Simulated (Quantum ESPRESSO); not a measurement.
## LiH (Fm-3m): functionals and potentials for phonons

Aim: how far do the phonons of LiH (Fm-3m) hang on the functional and the potentials?

Program: Quantum ESPRESSO 7.5. Level of theory: DFT LDA, scalar-relativistic, plane waves, PseudoDojo norm-conserving pseudopotentials. Results are calculated unless marked as measured.

The database entry behind the starting cell differs from later determinations by our own check (the deuteride, about 0.2 % short), so it need not match the best structure at ambient conditions.

**1. Set-up**

Symmetry: Fm-3m, No. 225, cubic system. Conventional cell: a = 4.074 Å, b = 4.074 Å, c = 4.074 Å, α = 90.00°, β = 90.00°, γ = 90.00°. Nearest to Li lie 6 H at 2.04 Å. Nearest to H lie 6 Li at 2.04 Å. Farther neighbours are not listed.

As a file:

```cif
data_structure
_symmetry_space_group_name_H-M 'Fm-3m'
_symmetry_Int_Tables_number 225
_cell_length_a 4.0735
_cell_length_b 4.0735
_cell_length_c 4.0735
_cell_angle_alpha 90.000
_cell_angle_beta 90.000
_cell_angle_gamma 90.000
_cell_volume 67.59
loop_
_atom_site_label
_atom_site_type_symbol
_atom_site_symmetry_multiplicity
_atom_site_Wyckoff_symbol
_atom_site_fract_x
_atom_site_fract_y
_atom_site_fract_z
_atom_site_occupancy
Li1 Li 4 a 0.00000 0.00000 0.00000 1
H1 H 4 b 0.50000 0.00000 0.00000 1
```

**2. A probe with smearing**

A cheap run with smearing and empty bands tells whether the crystal has a gap, which decides between fixed occupations and smearing later on.

The input, probe.in:

```
&control
   calculation = 'scf'
   prefix = 'x'
   outdir = './tmp'
   pseudo_dir = './pseudo'
   tprnfor = .true.
   tstress = .true.
   verbosity = 'high'
/
&system
   ibrav = 0
   nat = 2
   ntyp = 2
   ecutwfc = 74.0
   occupations = 'smearing'
   smearing = 'gaussian'
   degauss = 0.01
/
&electrons
   conv_thr = 1.0d-07
   mixing_beta = 0.7
   electron_maxstep = 100
/
ATOMIC_SPECIES
 Li      6.9400  Li.upf
 H       1.0080  H.upf
CELL_PARAMETERS angstrom
     0.000000000    2.036750000    2.036750000
     2.036750000    0.000000000    2.036750000
     2.036750000    2.036750000    0.000000000
ATOMIC_POSITIONS crystal
 Li     0.000000000   0.000000000   0.000000000
 H      0.500000000   0.500000000   0.500000000
K_POINTS automatic
 8 8 8 0 0 0
```

Launch:

```bash
> OMP_NUM_THREADS=1 mpirun -n 4 pw.x -nk 4 -in probe.in > probe.out
```

The program printed:

```text
[banners, grids, parts of the stress and lines that vanish by symmetry left out]
Program PWSCF v.7.5
     Message from routine setup:
     using ibrav=0 with symmetry is DISCOURAGED, use correct ibrav instead
[...]
kinetic-energy cutoff     =      74.0000  Ry
     charge density cutoff     =     296.0000  Ry
     scf convergence threshold =      1.0E-07
[...]
Exchange-correlation= SLA  PW   NOGX NOGC
                           (   1   4   0   0   0   0   0)
[...]
48 Sym. Ops., with inversion, found
[...]
(     0          1          0      )
                  (     0          0          1      )
[...]
( -0.0000000  1.0000000  0.0000000 )
                  ( -0.0000000  0.0000000  1.0000000 )
[...]
(     1          0         -1      )
                  (     0          0         -1      )
[...]
(  0.0000000 -1.0000000 -0.0000000 )
[...]
(    -1          1          0      )
                  (     0          1         -1      )
[...]
( -1.0000000  0.0000000 -0.0000000 )
                  ( -0.0000000  1.0000000 -0.0000000 )
[...]
number of k points=    29  Gaussian smearing, width (Ry)=  0.0100
[...]
End of self-consistent calculation
[...]
the Fermi energy is     1.4755 ev
!    total energy              =     -15.44805757 Ry
[...]
convergence has been achieved in   4 iterations
[...]
atom    1 type  1   force =     0.00000000   -0.00000000   -0.00000000
     atom    2 type  2   force =     0.00000000    0.00000000    0.00000000
[...]
Total force =     0.000000     Total SCF correction =     0.000000
[...]
total   stress  (Ry/bohr**3)                   (kbar)     P=      -41.00
[...]
XML data file, charge density, pseudopotentials, collected wavefunctions

   JOB DONE.
```

Elapsed: 2.3 s, on 4 MPI ranks of Intel Xeon at 2.70GHz, shared host.

Numbers from this step:

```yaml
volume_per_atom: 8.449 Å³
pressure: -4.1 GPa
gap_on_the_k_mesh: 2.660 eV
```

A gap of 2.7 eV opens on this mesh, so the crystal is taken as an insulator; the start stands at -4.1 GPa.

**3. Relaxing the cell and atoms**

The relaxation runs at a cutoff a fifth above that of the response, since stress converges more slowly with the basis than frequencies do. Forces and stress are brought to rest with tight thresholds.

The input, relax.in:

```
&control
   calculation = 'vc-relax'
   prefix = 'x'
   outdir = './tmp'
   pseudo_dir = './pseudo'
   tprnfor = .true.
   tstress = .true.
   forc_conv_thr = 2.0d-05
   etot_conv_thr = 1.0d-07
   nstep = 40
/
&system
   ibrav = 0
   nat = 2
   ntyp = 2
   ecutwfc = 89
   occupations = 'fixed'
   nbnd = 4
/
&electrons
   conv_thr = 1.0d-11
   mixing_beta = 0.7
   electron_maxstep = 100
/
&ions
/
&cell
   press_conv_thr = 0.2
/
ATOMIC_SPECIES
 Li      6.9400  Li.upf
 H       1.0080  H.upf
CELL_PARAMETERS angstrom
     0.000000000    2.036750000    2.036750000
     2.036750000    0.000000000    2.036750000
     2.036750000    2.036750000    0.000000000
ATOMIC_POSITIONS crystal
 Li     0.000000000   0.000000000   0.000000000
 H      0.500000000   0.500000000   0.500000000
K_POINTS automatic
 8 8 8 0 0 0
```

Launch:

```bash
> OMP_NUM_THREADS=1 mpirun -n 4 pw.x -nk 4 -in relax.in > relax.out
```

The program printed:

```text
[banners, grids, parts of the stress and lines that vanish by symmetry left out]
[banner, memory and clock lines left out]
Program PWSCF v.7.5

[...]
kinetic-energy cutoff     =      89.0000  Ry
     charge density cutoff     =     356.0000  Ry
     scf convergence threshold =      1.0E-11
[...]
energy convergence thresh.=      1.0E-07
     force convergence thresh. =      2.0E-05
     press convergence thresh. =      2.0E-01
     Exchange-correlation= SLA  PW   NOGX NOGC
                           (   1   4   0   0   0   0   0)
[...]
48 Sym. Ops., with inversion, found
[...]
number of k points=    29
[...]
End of self-consistent calculation
[...]
highest occupied, lowest unoccupied level (ev):     0.3802    3.0396
!    total energy              =     -15.44807593 Ry
[...]
convergence has been achieved in   6 iterations
[...]
atom    1 type  1   force =     0.00000000    0.00000000   -0.00000000
     atom    2 type  2   force =    -0.00000000   -0.00000000    0.00000000
     Total force =     0.000000     Total SCF correction =     0.000000
[...]
total   stress  (Ry/bohr**3)                   (kbar)     P=      -40.70
[...]
number of bfgs steps    =   0
[...]
CELL_PARAMETERS (angstrom)
[...]
ATOMIC_POSITIONS (crystal)
Li              -0.0000000000        0.0000000000        0.0000000000
H                0.5000000000        0.5000000000        0.5000000000
[...]
New effective cutoffs (rho, wfc):  359.39   90.23
[...]
End of self-consistent calculation
[...]
highest occupied, lowest unoccupied level (ev):     0.4858    3.1277
!    total energy              =     -15.44868168 Ry
[...]
convergence has been achieved in   4 iterations
[...]
atom    1 type  1   force =     0.00000000   -0.00000000   -0.00000000
     atom    2 type  2   force =     0.00000000   -0.00000000    0.00000000
     Total force =     0.000000     Total SCF correction =     0.000000
[...]
total   stress  (Ry/bohr**3)                   (kbar)     P=      -35.03
[...]
number of bfgs steps    =   1
[...]
WARNING: bfgs curvature condition failed, Theta= 0.943
[...]
CELL_PARAMETERS (angstrom)
[...]
ATOMIC_POSITIONS (crystal)
Li              -0.0000000000        0.0000000000        0.0000000000
H                0.5000000000        0.5000000000        0.5000000000
[...]
New effective cutoffs (rho, wfc):  367.02   92.14
[...]
End of self-consistent calculation
[...]
highest occupied, lowest unoccupied level (ev):     0.6501    3.2640
!    total energy              =     -15.44939804 Ry
[...]
convergence has been achieved in   5 iterations
[...]
atom    1 type  1   force =     0.00000000    0.00000000    0.00000000
     atom    2 type  2   force =     0.00000000    0.00000000    0.00000000
     Total force =     0.000000     Total SCF correction =     0.000000
[...]
total   stress  (Ry/bohr**3)                   (kbar)     P=      -25.57
[...]
number of bfgs steps    =   2
[...]
CELL_PARAMETERS (angstrom)
[...]
ATOMIC_POSITIONS (crystal)
[...]
New effective cutoffs (rho, wfc):  378.93   95.13
[...]
End of self-consistent calculation
[...]
Total force =     0.000000     Total SCF correction =     0.000000
[...]
total   stress  (Ry/bohr**3)                   (kbar)     P=       -8.99
[...]
number of bfgs steps    =   3
[...]
CELL_PARAMETERS (angstrom)
[...]
ATOMIC_POSITIONS (crystal)
[...]
New effective cutoffs (rho, wfc):  385.31   96.73
[...]
End of self-consistent calculation
[...]
highest occupied, lowest unoccupied level (ev):     1.0518    3.5936
!    total energy              =     -15.45007523 Ry
[...]
convergence has been achieved in   5 iterations
[...]
atom    1 type  1   force =    -0.00000000   -0.00000000    0.00000000
     atom    2 type  2   force =     0.00000000    0.00000000   -0.00000000
     Total force =     0.000000     Total SCF correction =     0.000000
[...]
total   stress  (Ry/bohr**3)                   (kbar)     P=        0.83
[...]
number of bfgs steps    =   4
[...]
CELL_PARAMETERS (angstrom)
[...]
ATOMIC_POSITIONS (crystal)
[...]
New effective cutoffs (rho, wfc):  384.77   96.60
[...]
End of self-consistent calculation
[...]
highest occupied, lowest unoccupied level (ev):     1.0398    3.5838
!    total energy              =     -15.45007581 Ry
[...]
convergence has been achieved in   4 iterations
[...]
atom    1 type  1   force =     0.00000000   -0.00000000   -0.00000000
     atom    2 type  2   force =     0.00000000    0.00000000    0.00000000
     Total force =     0.000000     Total SCF correction =     0.000000
[...]
total   stress  (Ry/bohr**3)                   (kbar)     P=       -0.02
[...]
number of bfgs steps    =   5
[...]
small trust_radius: resetting bfgs history
[...]
CELL_PARAMETERS (angstrom)
[...]
ATOMIC_POSITIONS (crystal)
[...]
New effective cutoffs (rho, wfc):  384.77   96.60
[...]
End of self-consistent calculation
[...]
highest occupied, lowest unoccupied level (ev):     1.0399    3.5839
!    total energy              =     -15.45007581 Ry
[...]
convergence has been achieved in   2 iterations
[...]
atom    1 type  1   force =    -0.00000000    0.00000000    0.00000000
     atom    2 type  2   force =     0.00000000   -0.00000000   -0.00000000
     Total force =     0.000000     Total SCF correction =     0.000000
[...]
total   stress  (Ry/bohr**3)                   (kbar)     P=       -0.02
[...]
bfgs converged in   7 scf cycles and   6 bfgs steps
[...]
End of BFGS Geometry Optimization
     Final enthalpy           =     -15.4500758138 Ry
     File ./tmp/x.bfgs deleted, as requested
[...]
CELL_PARAMETERS (angstrom)
[...]
ATOMIC_POSITIONS (crystal)
Li              -0.0000000000        0.0000000000        0.0000000000
H                0.5000000000        0.5000000000        0.5000000000
[...]
Final scf calculation at the relaxed structure.
[...]
kinetic-energy cutoff     =      89.0000  Ry
     charge density cutoff     =     356.0000  Ry
     scf convergence threshold =      1.0E-13
[...]
press convergence thresh. =      2.0E-01
     Exchange-correlation= SLA  PW   NOGX NOGC
                           (   1   4   0   0   0   0   0)
[...]
48 Sym. Ops., with inversion, found
[...]
number of k points=    29
[...]
End of self-consistent calculation
[...]
highest occupied, lowest unoccupied level (ev):     1.0399    3.5839
!    total energy              =     -15.45007246 Ry
[...]
convergence has been achieved in   8 iterations
[...]
atom    1 type  1   force =     0.00000000    0.00000000    0.00000000
     atom    2 type  2   force =     0.00000000    0.00000000    0.00000000
     Total force =     0.000000     Total SCF correction =     0.000000
[...]
total   stress  (Ry/bohr**3)                   (kbar)     P=       -0.02
[...]
XML data file, charge density, pseudopotentials, collected wavefunctions
```

It took 6.5 s on 4 MPI ranks; 25 s of CPU time.

Relaxation path:

```csv
step,energy less that of the first step (eV),largest force (eV/Å),pressure (GPa),volume (Å³)
1,0.0000,0.0000,-4.07,16.90
2,-0.0082,0.0000,-3.50,16.55
3,-0.0180,0.0000,-2.56,16.04
4,-0.0262,0.0000,-0.90,15.29
5,-0.0272,0.0000,0.08,14.91
6,-0.0272,0.0000,0.00,14.94
7,-0.0272,0.0000,0.00,14.94
8,-0.0272,0.0000,0.00,14.94
```

```csv
"conventional cell, symmetrised",before,after,change
a (Å),4.074,3.910,-4.0 %
b (Å),4.074,3.910,-4.0 %
c (Å),4.074,3.910,-4.0 %
volume (Å³/atom),8.45,7.47,-11.6 %
```

The relaxed structure:

```cif
data_structure
_symmetry_space_group_name_H-M 'P 1'
_symmetry_Int_Tables_number 1
_cell_length_a 2.7645
_cell_length_b 2.7645
_cell_length_c 2.7645
_cell_angle_alpha 60.000
_cell_angle_beta 60.000
_cell_angle_gamma 60.000
_cell_volume 14.94
loop_
_atom_site_label
_atom_site_type_symbol
_atom_site_fract_x
_atom_site_fract_y
_atom_site_fract_z
_atom_site_occupancy
Li1 Li 0.00000 0.00000 0.00000 1
H2 H 0.50000 0.50000 0.50000 1
```

The last row of the table of steps is pw.x's closing run on a basis chosen anew for the final cell, so its energy can jump.

Read from the output:

```
volume per atom   : 7.470 Å³
pressure          : -0.002 GPa
gap on the k-mesh : 2.544 eV
```

The volume changes by -11.6 % from the cell with which this run began.

**4. Self-consistent run for the response**

Perturbation theory inherits every error of the wavefunctions, so the threshold is set near the limit of the arithmetic. With a gap, occupations are fixed, which also allows the response to an electric field.

The input, scf.in:

```
&control
   calculation = 'scf'
   prefix = 'x'
   outdir = './tmp'
   pseudo_dir = './pseudo'
   tprnfor = .true.
   tstress = .true.
/
&system
   ibrav = 0
   nat = 2
   ntyp = 2
   ecutwfc = 74.0
   occupations = 'fixed'
   nbnd = 4
/
&electrons
   conv_thr = 1.0d-12
   mixing_beta = 0.7
   electron_maxstep = 100
/
ATOMIC_SPECIES
 Li      6.9400  Li.upf
 H       1.0080  H.upf
CELL_PARAMETERS angstrom
     0.000000000    1.954808807    1.954808807
     1.954808807    0.000000000    1.954808807
     1.954808807    1.954808807    0.000000000
ATOMIC_POSITIONS crystal
 Li     0.000000000   0.000000000   0.000000000
 H      0.500000000   0.500000000   0.500000000
K_POINTS automatic
 8 8 8 0 0 0
```

Launch:

```bash
> OMP_NUM_THREADS=1 mpirun -n 4 pw.x -nk 4 -in scf.in > scf.out
```

The program printed:

```text
[banners, grids, parts of the stress and lines that vanish by symmetry left out]
[banner, memory and clock lines left out]
Program PWSCF v.7.5

[...]
kinetic-energy cutoff     =      74.0000  Ry
     charge density cutoff     =     296.0000  Ry
     scf convergence threshold =      1.0E-12
[...]
Exchange-correlation= SLA  PW   NOGX NOGC
                           (   1   4   0   0   0   0   0)
[...]
48 Sym. Ops., with inversion, found
[...]
number of k points=    29
[...]
End of self-consistent calculation
[...]
highest occupied, lowest unoccupied level (ev):     1.0399    3.5839
!    total energy              =     -15.45005461 Ry
[...]
convergence has been achieved in   8 iterations
[...]
atom    1 type  1   force =     0.00000000    0.00000000    0.00000000
     atom    2 type  2   force =     0.00000000   -0.00000000    0.00000000
     Total force =     0.000000     Total SCF correction =     0.000000
[...]
total   stress  (Ry/bohr**3)                   (kbar)     P=       -0.41
[...]
XML data file, charge density, pseudopotentials, collected wavefunctions
```

The job ended after 2.2 s (4 MPI ranks; 7.6 s of CPU time).

This step gave:

```
pressure : -0.04100 GPa
```

The cell stands at -0.041 GPa, close enough for phonons.

[end of part 1 of 4]

[Host names and launcher messages were left out of these logs when they were recorded.]

[Logs are printed without paths, hosts, clocks, repeated set-up lines and the standing remarks that a program may print on its own settings, such as how far it seeks lower states.]

[Hosts, paths, dates, database ids (printed as entryN), source tags and the programs' standing remarks are cut or masked in the printed files.]
